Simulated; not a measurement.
# Fe_B (−1) in a 54-atom cell of BP (F-43m), part 2 of 2

Aim: the structure, spin and electronic states of Fe_B in BP (F-43m) with charge −1. The model is a cell of 54 host atoms with 1 B taken out and 1 Fe put in.

Plane-wave PAW DFT, r2SCAN; relaxation and single points of a defect supercell at fixed charge in a uniform background.

So far: Set-up; Relaxation, r2SCAN.

## 3. Levels and charges at this geometry

Level of this step: plane-wave PAW DFT, r2SCAN; single point of a charged defect supercell on the structure relaxed with r2SCAN; PAW set soft_1.

This run also reports how far each state near the gap is spread, and the spin density at the nuclei.

Input file qm1_M4.point/input.yaml:

```yaml
crystal:
  checkpoint: "../qm1_M4.relax.run"
  host: checkpoint
total_charge: -1
basis:
  ecutwfc: 500
  xc_grid: 2
hamiltonian:
  xc: r2scan
  pseudopotentials: { kind: paw, paw: { folder: soft_1 } }
kpoints:
  mp_grid: { grid: [2, 2, 2], shift: [0.5, 0.5, 0.5] }
magnetization:
  spin_polarized: true
  initial_magnetization: 4
  spin_locking: { lock_magnetization: hard }
scf:
  occupations: { method: fixed }
  max_iter: 100
output:
  forces: true
  eigenvalues: true
  charged_corrections:
    epsilon: 9.31
    static_epsilon: 9.42
    defect_position: [0.666667, 0.333333, 0.666667]
  eigenstates: { localisation: true }
  populations: true
  efg: {}
  band_densities: [{ bands: [v1, v1] }, { bands: [c1, c1] }]
  write_density: true
  write_potential: true
  volumetric_format: npy
checkpoint:
  read: "../qm1_M4.relax.run"
  write: "../qm1_M4.point.run"
  compress: false
  write_wavefunctions: false
  write_every: 100000
```

Started as:

```sh
> dft run input.yaml --threads 4 --pin off --max-ram 7536MiB --backend cpu --events-out ev --progress --plain --runs-dir out
```

Numbers of over 12 decimals in the logs are rounded to 6 here.

Output:

```text
[...]
crystal.checkpoint: the structure is that of <dir>, a `relax` run, at its step 5: its result, under r2scan at a charge of -1 e; 54 atoms read, 1 with a starting moment; crystal.structure_sha256 for this input is
[...]
Crystal: 54 atoms, lattice volume = 630.129 Å³
Basis set: ecut = 500 eV, 16049 PW (Γ), exchange–correlation on 144×144×144 points (8 copies of the dense FFT grid, shifted against one another)
Bands: 171, of which v1, the nominal top of the filled ones, is band 115 counted from 1 (114 counted from 0)
Symmetry: 1 space group operations
[...]
k-points: 4 of 8 (time reversal used)
[...]
Stability of the state it starts from, as read at its close in the collinear treatment: not read, because the mixer in use, unlike msr1, does not test its closes by its own steps (another_mixer); its run was given moments
Starting moments: Σ|m| = 4 μB on 1 of 54 sites; this step starts from the density that it was given
[...]
SCF iter   1: F=—  HF=-29065.896051 eV  |F-HF|=—  |Δ(HF+E_count)|=         —  Δρ=2.62e-6 (↑1.67e-6 ↓2.62e-6)  dr2=3.56e-8  dr2_τ=3.24e-10  dr2_m=1.43e-9  M=4.000 μB ∫|m|=4.086 μB  β_m=1.20  ethr=6.43e-11  ⟨swp⟩=3.2  Hψ=3233  notcnv=0
[...]
SCF iter   2: F=-29065.896051 eV  HF=-29065.896051 eV  |F-HF|=3.64e-8  |Δ(HF+E_count)|=   1.72e-8  Δρ=2.42e-6 (↑1.54e-6 ↓2.42e-6)  dr2=3.02e-8  dr2_τ=2.72e-10  dr2_m=1.18e-9  M=4.000 μB ∫|m|=4.086 μB  ethr=1.55e-11  ⟨swp⟩=9.0  Hψ=6296  notcnv=0
SCF 1 converged in 2 iterations: F = -29065.896051 eV  dr2 = 3.02e-8
[...]
this state was not tested for a lower state beside it, because the mixer in use, unlike msr1, does not test its closes by its own steps (another_mixer; see scf.mixing.algorithm and scf.lower_state_search)
SCF converged after 2 iterations
Magnetization: 4.0000 μB (117.0000 up, 113.0000 down)
Absolute magnetization: 4.0886 μB (∫|ρ↑−ρ↓|, with the PAW one-centre terms)
[...]
Per-site moments (μB) at R_I (Å): [(0.000195852, 0.810498), (0.012264, 0.793975), (0.000187383, 0.810436), [... 51 left out ...]
Free energy (F): -29065.896051 eV
[...]
Internal energy: -29065.896051 eV  (E = F + TS)
E sigma→0 (E₀):  -29065.896051 eV
Fermi energy:    10.452636 (↑ 10.504210, ↓ 9.882425) eV
[...]
--- Forces (eV/Å), atoms counted from 1 ---
  atom   1  B      0.00025987    -0.00120398     0.00048540
  atom   2  P      0.00224646    -0.00147306    -0.00043252
  [... 8 atoms left out ...]
  atom  11  B     -0.00256897     0.00130510     0.00083372
  [... 10 atoms left out ...]
  atom  22  P     -0.00237605     0.00173115     0.00105151
  [... 1 atom left out ...]
  atom  24  P      0.00445122     0.00209276     0.00018237
  [... 3 atoms left out ...]
  atom  28  P      0.00089834    -0.00068161     0.00266647
  [... 8 atoms left out ...]
  atom  37  B     -0.00211780    -0.00032331    -0.00122499
  [... 2 atoms left out ...]
  atom  40  P      0.00285046    -0.00012538     0.00418594
  [... 2 atoms left out ...]
  atom  43  B      0.00006297     0.00086693     0.00094980
  [... 3 atoms left out ...]
  atom  47  Fe    -0.00684452    -0.00241614    -0.00825264
  [... 3 atoms left out ...]
  atom  51  B      0.00065539    -0.00033739     0.00087140
  [... 1 atom left out ...]
  atom  53  B      0.00005293    -0.00282475     0.00039718
  [... 1 atom left out ...]
  max |Σ_I F_I| component: 5.66e-3 eV/Å
--- PAW observables at the nuclei: V_zz in 10²¹ V/m², potentials from the cell's mean, atoms counted from 1 ---
  [... 20 lines on atoms farther from the defect left out ...]
  atom  11  B  V_zz =    -0.134203   η = 0.9004   by run symmetry: allowed
            electrostatic potential = -326.164181 V   contact ρ = 485.087561 e/Å³   contact ρ_s (e/Å³): all electrons +0.115136, valence +0.125559
  [... 20 lines on atoms farther from the defect left out ...]
  atom  22  P  V_zz =    -6.902494   η = 0.0145   by run symmetry: allowed
[...]
atom  24  P  V_zz =    -7.198103   η = 0.0158   by run symmetry: allowed
[...]
atom  28  P  V_zz =    -7.201679   η = 0.0160   by run symmetry: allowed
[...]
atom  37  B  V_zz =    +0.167115   η = 0.9009   by run symmetry: allowed
[...]
atom  40  P  V_zz =    -7.183600   η = 0.0318   by run symmetry: allowed
[...]
atom  43  B  V_zz =    -0.248425   η = 0.6975   by run symmetry: allowed
[...]
atom  47  Fe V_zz =   +11.168494   η = 0.0055   by run symmetry: allowed
[...]
atom  51  B  V_zz =    +0.165849   η = 0.8984   by run symmetry: allowed
[...]
atom  53  B  V_zz =    -0.246873   η = 0.6955   by run symmetry: allowed
[...]
--- Charged-cell corrections in eV (Makov–Payne, q = -1.000 e, ε = 9.310 of the electrons, 9.420 with the ions) ---
[...]
E_corr1          = +0.260537  (monopole, q²α_M/2εL)
  F Makov-Payne    = n/a  (the rows are of the electrons' constant alone; dft place-levels tells what screens the charge)
[...]
--- Band table (eV; the first three rows and the last of 8) ---
[...]
[... further k-points left out ...]
--- Löwdin populations: 54 sites ---
  site symbol       q [e]    m [muB]
     0      B      3.6435     0.0005
     1      P      4.2855     0.0229
  [... 8 atoms left out ...]
    10      B      3.6565     0.0356
  [... 10 atoms left out ...]
    21      P      4.6533     0.1529
  [... 1 atom left out ...]
    23      P      4.6590     0.1538
  [... 3 atoms left out ...]
    27      P      4.6590     0.1540
  [... 8 atoms left out ...]
    36      B      3.6556     0.0356
  [... 2 atoms left out ...]
    39      P      4.6591     0.1531
  [... 2 atoms left out ...]
    42      B      3.6672     0.0166
  [... 3 atoms left out ...]
    46     Fe     15.3211     2.7314
  [... 3 atoms left out ...]
    50      B      3.6555     0.0356
  [... 1 atom left out ...]
    52      B      3.6672     0.0167
  [... 1 atom left out ...]
  spilling = 0.008949 (of n_electrons = 230.000000)
--- Band densities, each state counted as filled ---
  window                                       electrons  max residual (eV)  cut levels
  bands: [v1, v1]                    1.000000 + 1.000000             5.3e-5           0
  bands: [c1, c1]                    1.000000 + 1.000000             4.1e-5           0
```

The job ended after 1.8 min (4 threads of Arm Neoverse N1, shared host; peak memory 3.1 GiB).

From eigenstates.tsv, first k-point; energies on the run's zero. The participation number counts the atoms that a state is spread over, of 54; bands count from 0.

| spin | band | energy (eV) | occupation | participation | largest share on | share |
| --- | --- | --- | --- | --- | --- | --- |
| down | 107 | 8.298 | 1.00 | 25.2 | Fe47 | 0.15 |
| down | 108 | 8.367 | 1.00 | 27.4 | Fe47 | 0.14 |
| down | 109 | 8.518 | 1.00 | 25.9 | Fe47 | 0.14 |
| down | 110 | 9.042 | 1.00 | 42.6 | Fe47 | 0.08 |
| down | 111 | 9.121 | 1.00 | 38.9 | Fe47 | 0.10 |
| down | 112 | 9.641 | 1.00 | 1.9 | Fe47 | 0.71 |
| down | 113 | 10.401 | 0.00 | 2.5 | Fe47 | 0.63 |
| down | 114 | 11.185 | 0.00 | 19.3 | Fe47 | 0.19 |
| down | 115 | 11.348 | 0.00 | 49.8 | P50 | 0.03 |
| down | 116 | 11.375 | 0.00 | 48.2 | Fe47 | 0.04 |
| down | 117 | 11.499 | 0.00 | 21.5 | Fe47 | 0.18 |
| up | 111 | 8.280 | 1.00 | 6.2 | Fe47 | 0.38 |
| up | 112 | 8.844 | 1.00 | 44.3 | Fe47 | 0.04 |
| up | 113 | 8.846 | 1.00 | 43.9 | Fe47 | 0.04 |
| up | 114 | 9.898 | 1.00 | 7.5 | Fe47 | 0.29 |
| up | 115 | 10.475 | 1.00 | 8.7 | Fe47 | 0.26 |
| up | 116 | 10.504 | 1.00 | 8.9 | Fe47 | 0.25 |
| up | 117 | 11.303 | 0.00 | 51.6 | P8 | 0.03 |
| up | 118 | 11.316 | 0.00 | 50.8 | P14 | 0.03 |
| up | 119 | 11.319 | 0.00 | 51.4 | P32 | 0.03 |
| up | 120 | 11.572 | 0.00 | 46.3 | P30 | 0.03 |
| up | 121 | 11.579 | 0.00 | 46.2 | P46 | 0.03 |

Under r2SCAN at the first k-point of a 2×2×2 shifted mesh, the highest filled state is spin up, spread over 9 of 54 atoms, and the lowest empty one, 0.10 eV below it, is spin down, spread over 2 of 54 atoms.

Löwdin populations of the atoms near the centre, and their excess over far atoms of the same element, which can also hold differences between inequivalent host sites (the log counts sites from 0):

| atom | distance from the centre (Å) | electrons | excess |
| --- | --- | --- | --- |
| Fe47 | 0.02 | 15.321 | - |
| P40 | 2.12 | 4.659 | 0.358 |
| P28 | 2.13 | 4.659 | 0.357 |
| P24 | 2.13 | 4.659 | 0.357 |
| P22 | 2.14 | 4.653 | 0.352 |
| B11 | 3.22 | 3.657 | 0.013 |
| B51 | 3.23 | 3.656 | 0.012 |
| B53 | 3.23 | 3.667 | 0.023 |

The largest moments in the atoms' spheres: Fe47 2.45, P28 0.03, P24 0.03, P40 0.03, P22 0.03, B37 0.02 μB.

Contact couplings A = (2/3) μ0 ge μB gN μN ρs / (2S h), for each element's most abundant magnetic isotope:

| atom | isotope | distance from the centre (Å) | contact spin density (e/Å³) | A (MHz) |
| --- | --- | --- | --- | --- |
| P4 | 31P | 4.93 | 0.421 | 28.2 |
| P32 | 31P | 4.94 | 0.386 | 25.9 |
| P34 | 31P | 4.93 | 0.365 | 24.5 |
| P20 | 31P | 4.94 | 0.365 | 24.5 |
| P2 | 31P | 4.94 | 0.339 | 22.7 |
| P16 | 31P | 4.94 | 0.338 | 22.7 |
| B11 | 11B | 3.22 | 0.115 | 6.1 |
| B29 | 11B | 3.24 | 0.113 | 6.0 |
| B37 | 11B | 3.23 | 0.107 | 5.7 |
| B51 | 11B | 3.23 | 0.107 | 5.7 |

Spin density in the ac plane at fractional y = 0.333, through the centre, with atoms of B and Fe within 0.45 Å of it.

Values in e/Å³, 13 rows by 16 columns, each cell a mean:
```
0.0 0.0 0.0 0.0 0.0 0.0 0.0 0.0 0.0 0.0 0.0 0.0 0.0 0.0 0.0 0.0
0.0 0.0 0.0 0.0 0.0 0.0 0.0 0.0 0.0 0.0 0.0 0.0 0.0 0.0 0.0 0.0
0.0 0.0 0.0 0.0 0.0 0.0 0.0 0.0 0.0 0.0 0.0 0.0 0.0 0.0 0.0 0.0
0.0 0.0 0.0 0.0 0.0 0.0 0.0 0.0 0.1 0.5 1.7 0.5 0.1 0.0 0.0 0.0
0.0 0.0 0.0 0.0 0.0 0.0 0.0 0.0 0.0 0.3 2.5 2.1 0.2 0.0 0.0 0.0
0.0 0.0 0.0 0.0 0.0 0.0 0.0 0.0 0.0 0.0 0.1 0.3 0.1 0.0 0.0 0.0
0.0 0.0 0.0 0.0 0.0 0.0 0.0 0.0 0.0 0.0 0.0 0.0 0.0 0.0 0.0 0.0
0.0 0.0 0.0 0.0 0.0 0.0 0.0 0.0 0.0 0.0 0.0 0.0 0.0 0.0 0.0 0.0
0.0 0.0 0.0 0.0 0.0 0.0 0.0 0.0 0.0 0.0 0.0 0.0 0.0 0.0 0.0 0.0
0.0 0.0 0.0 0.0 0.0 0.0 0.0 0.0 0.0 0.0 0.0 0.0 0.0 0.0 0.0 0.0
0.0 0.0 0.0 0.0 0.0 0.0 0.0 0.0 0.0 0.0 0.0 0.0 0.0 0.0 0.0 0.0
0.0 0.0 0.0 0.0 0.0 0.0 0.0 0.0 0.0 0.0 0.0 0.0 0.0 0.0 0.0 0.0
0.0 0.0 0.0 0.0 0.0 0.0 0.0 0.0 0.0 0.0 0.0 0.0 0.0 0.0 0.0 0.0
```
Columns run along a (9.6 Å), rows up along c (9.6 Å). Atoms in or near the plane, at fractional coordinates: B at (0.00, 0.00), B at (0.00, 0.33), B at (0.00, 0.67), B at (0.33, 0.00), B at (0.33, 0.33), B at (0.33, 0.67), B at (0.66, 0.00), B at (0.67, 0.33), Fe at (0.67, 0.67).

Valence density in the ac plane at fractional y = 0.333, through the centre, with atoms of B and Fe within 0.45 Å of it. It is the smooth field of the valence electrons, not physical close to the nuclei.

Ten steps, logarithmic in the rise over the least value, from '_' (0 e/Å³) to '@' (23 e/Å³), each cell a mean:
```
::::::::::::::::::::::::::::::::::::::::::::::::::::::
::::::::::::::::::::::::::::::::::::::::::::::::::::::
......::::::::::::........::::::::::........::::::::::
..______..::::::::..______..::::::::..______..::::::::
..________..::::::..________..::::::..________..::::::
::..______..::::::::________..::--==::..______..::::::
::....____....::::::..______..--**%%##==..______..::::
::::::......::::::::::::......::**@@@@##--........::::
::::::::::::::::::::::::::::::::==%%@@%%++::::::::::::
::::::::::::::::::::::::::::::::::==****==::::::::::::
::....::::::::::::......::::::::::::::::::::::::::::::
....____..::::::::..____....::::::::..______..::::::::
..________..::::::..________..::::::..________..::::::
::..______..::::::::..______..::::::..__________..::::
::::..______..::::::....____....::::::....______..::::
::::::......::::::::::::......::::::::::::......::::::
::::::::::::::::::::::::::::::::::::::::::::::::::::::
::::::::::::::::::::::::::::::::::::::::::::::::::::::
......::::::::::::......::::::::::::::....::::::::::::
..____....::::::::..______..::::::::..______..::::::::
..________..::::::..________..::::::..________..::::::
::..______..::::::::..______..::::::::..______..::::::
::....____....::::::::..____....::::::::..____....::::
::::::......::::::::::::......::::::::::::......::::::
```
Columns run along a (9.6 Å), rows up along c (9.6 Å). Atoms in or near the plane, at fractional coordinates: B at (0.00, 0.00), B at (0.00, 0.33), B at (0.00, 0.67), B at (0.33, 0.00), B at (0.33, 0.33), B at (0.33, 0.67), B at (0.66, 0.00), B at (0.67, 0.33), Fe at (0.67, 0.67).

Electrostatic potential energy in the ac plane at fractional y = 0.333, through the centre, with atoms of B and Fe within 0.45 Å of it. With pseudopotentials it is smooth inside the atoms' cores, unlike the true potential.

Ten even steps from '0' (-33 eV) to '9' (12 eV), each cell a mean:
```
016877772016866772016877772
557863467657863477657853477
889873147899974368999863247
999986447999998678999986447
999998778999999888999998878
899999877899999744699999877
379999842479999500048999841
027999830038999600005999840
015876762016888840002888873
547863467547865675113776577
888863147888863468767885347
899986447999986468999997546
899998778999998778999999877
899999877899999877899999877
379999841379999842479999852
027999840028999830038999840
015877772016877762016877772
546763477547863467547863467
888863147889863147888863247
999986447999986447999986447
999998778999998778999998878
899999877899999877899999877
379999831379999831379999841
027999830028888840027999840
```
Columns run along a (9.6 Å; values clipped at the 3rd and 97th percentile), rows up along c (9.6 Å). Atoms in or near the plane, at fractional coordinates: B at (0.00, 0.00), B at (0.00, 0.33), B at (0.00, 0.67), B at (0.33, 0.00), B at (0.33, 0.33), B at (0.33, 0.67), B at (0.66, 0.00), B at (0.67, 0.33), Fe at (0.67, 0.67).

From the caveats of place-levels on the r2SCAN run of this state at a 2×2×2 shifted mesh, each cut to its opening words:

- charge −1 (4 μB): it parts from the run at its places by a charge that spreads by about 1.5 Å along one vector (1.4 Å or more is wide), by its potential at epsilon 9.31, taken [...]
- charge −1 (4 μB): its alignment with the host at atomic sites is doubtful: the mean over the far sites moves by +0.1548 eV from their farther parts to their nearer, more than [...]
- charge −1 (4 μB): its moments are held at its close (magnetization.spin_locking), by a field of 0.052 eV a Bohr magneton, and its energy and levels are of the state that this [...]
- charge −1 (4 μB): flagged: stability check not made

## 4. Summary of results

- charge: −1
- total moment: 4.00 μB, locked in the input
- energy over the lowest state of this charge, uncorrected: 0.47 eV
- energy gained in the first finished relaxation of this state as set up: 3.05 eV, from the randomly displaced start
- largest displacement from the ideal sites: 0.17 Å
- neighbours of Fe47: P 2.13, P 2.13, P 2.13, P 2.13, B 3.22, B 3.23, B 3.23, B 3.24, B 3.24, B 3.24, B 3.24, B 3.24, B 3.24, B 3.24 Å
- correction by place-levels, image charge and alignment (r2SCAN): 0.01 eV
- move of Fe47 off its site: 0.01 Å
- highest filled state at the first k-point: spin up, spread over 9 of 54 atoms
- lowest empty state at the first k-point: 0.10 eV below it, spin down, spread over 2 of 54 atoms
- largest moment in an atom's sphere: 2.45 μB on Fe47
- largest contact hyperfine coupling: 28 MHz (31P, P4)

**Reading.** At charge −1 the cell relaxes by 3.05 eV from its start (a figure that depends in part on that start) in its first finished relaxation; after the last one (r2SCAN) atoms stand up to 0.17 Å from the ideal sites; at the first k-point the highest filled state is spread over 9 of 54 atoms and the lowest empty one lies 0.10 eV below it. place-levels (r2SCAN) holds charge −1 at 2 μB (lowest), 0 μB (0.12 eV over the lowest) and 4 μB (0.44 eV over the lowest), and puts (0/−1) at 1.29 eV above the valence top, with a gap of 1.41 eV. Another run of this charge, with another spin or start, lies 0.47 eV lower under r2SCAN at a 2×2×2 shifted mesh, so this is not the ground state. The energy fell by 3.048 eV from the randomly displaced start; against the sites as typed, P22 ends farthest off, by 0.17 Å, once the mean shift is taken out. Limits: r2SCAN makes the gap too small and tends to spread out bound carriers.

[Logs are printed without paths, hosts, clocks, repeated set-up lines and the standing remarks that a program may print on its own settings, such as how far it seeks lower states.]

[Hosts, paths, dates, database ids (printed as entryN), source tags and the programs' standing remarks are cut or masked in the printed files.]

[A defect's name tells the site on which it was built; relaxed atoms can leave that site.]

[For some hosts the program warned that the k-mesh of the response run may be too coarse for force constants and the static dielectric constant; such warnings are not shown here.]
